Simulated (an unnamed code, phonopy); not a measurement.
## InAs: zero-point energy against volume, fitted and tested on a withheld row

The database entry behind the starting cell differs from later determinations by our own check (about 0.4 % short), so it need not match the best structure at ambient conditions.

System: InAs, 1 In and 1 As in the cell, space group F-43m. From the study “InAs (F-43m): phonons against volume”.

Method: DFT PBEsol, scalar-relativistic, plane waves, PAW (unnamed code). Settings shared by all rows: cutoff 420 eV. This functional closes the gap of a crystal that is a semiconductor, so the runs use smearing; on a Γ-centred mesh partly filled states at the band edge can then soften the optical modes and make the results hang on the k-mesh, which was not tested here.

Computed values, one withheld:

```csv
volume (Å³/atom),zero-point energy (meV/atom)
27.341,27.376
27.764,26.914
28.186,26.458
28.609,?
29.032,25.567
29.596,24.989
```

**Question.** Choose a law, fit it, and give the withheld zero-point energy (volume = 28.609 Å³/atom).

**Law.** The zero-point energy is half the sum of ħω, so with a mean Grüneisen parameter its logarithm is a straight line in u = ln(V/28.609). In symbols, ln E_zp = c0 + c1 u, with zero-point energy in meV/atom.

**Fit.** Least squares on 5 rows: the means are -0.0083232 for u and 3.26752 for ln E_zp; the sums about the means are Sxx = 0.00419539 and Sxy = -0.00483535. So c1 = Sxy/Sxx = -1.15254 and c0 = 3.26752 − c1 × (-0.0083232) = 3.25793.

| volume (Å³/atom) | u | ln E_zp | computed | fit | computed − fit |
| --- | --- | --- | --- | --- | --- |
| 27.341 | -0.045334 | 3.3097 | 27.376 | 27.3900 | -0.0140 |
| 27.764 | -0.029981 | 3.2926 | 26.914 | 26.9096 | 0.0044 |
| 28.186 | -0.014896 | 3.2756 | 26.458 | 26.4458 | 0.0122 |
| 29.032 | 0.014677 | 3.2413 | 25.567 | 25.5596 | 0.0074 |
| 29.596 | 0.033918 | 3.2184 | 24.989 | 24.9991 | -0.0101 |

The slope gives a mean γ = −c1 = 1.15, weighted by frequency.

**Prediction.** At volume = 28.609 Å³/atom, u = 0, the fit gives ln E_zp = 3.2579, so the law predicts 25.9957 meV/atom. The computed value is 26.009 meV/atom, 0.0133 above the prediction (0.1 % of it). The row lies between fitted rows, so this is an interpolation.

Wall times in the study that this comes from, which may hold more runs than are used here (unnamed code, PBEsol, InAs, 2 atoms, cutoff 420 eV), all on 8 threads of Arm Neoverse V1, shared host:

| run | k-mesh | q-mesh | runs | wall time |
| --- | --- | --- | --- | --- |
| SCF | 6×6×6 | – | 1 | 0.58 s |
| cell relaxation | 12×12×12 | – | 2 | 3.7 to 5.3 s each |
| DFPT phonons | 12×12×12 | 4×4×4 | 6 | 3.4 to 3.7 min each |
| SCF | 12×12×12 | – | 5 | 1.1 to 1.3 s each |

[Logs are printed without paths, hosts, clocks, repeated set-up lines and the standing remarks that a program may print on its own settings, such as how far it seeks lower states.]

[Hosts, paths, dates, database ids (printed as entryN), source tags and the programs' standing remarks are cut or masked in the printed files.]

[A step with changed settings may run another functional than the one named; its input shows which.]
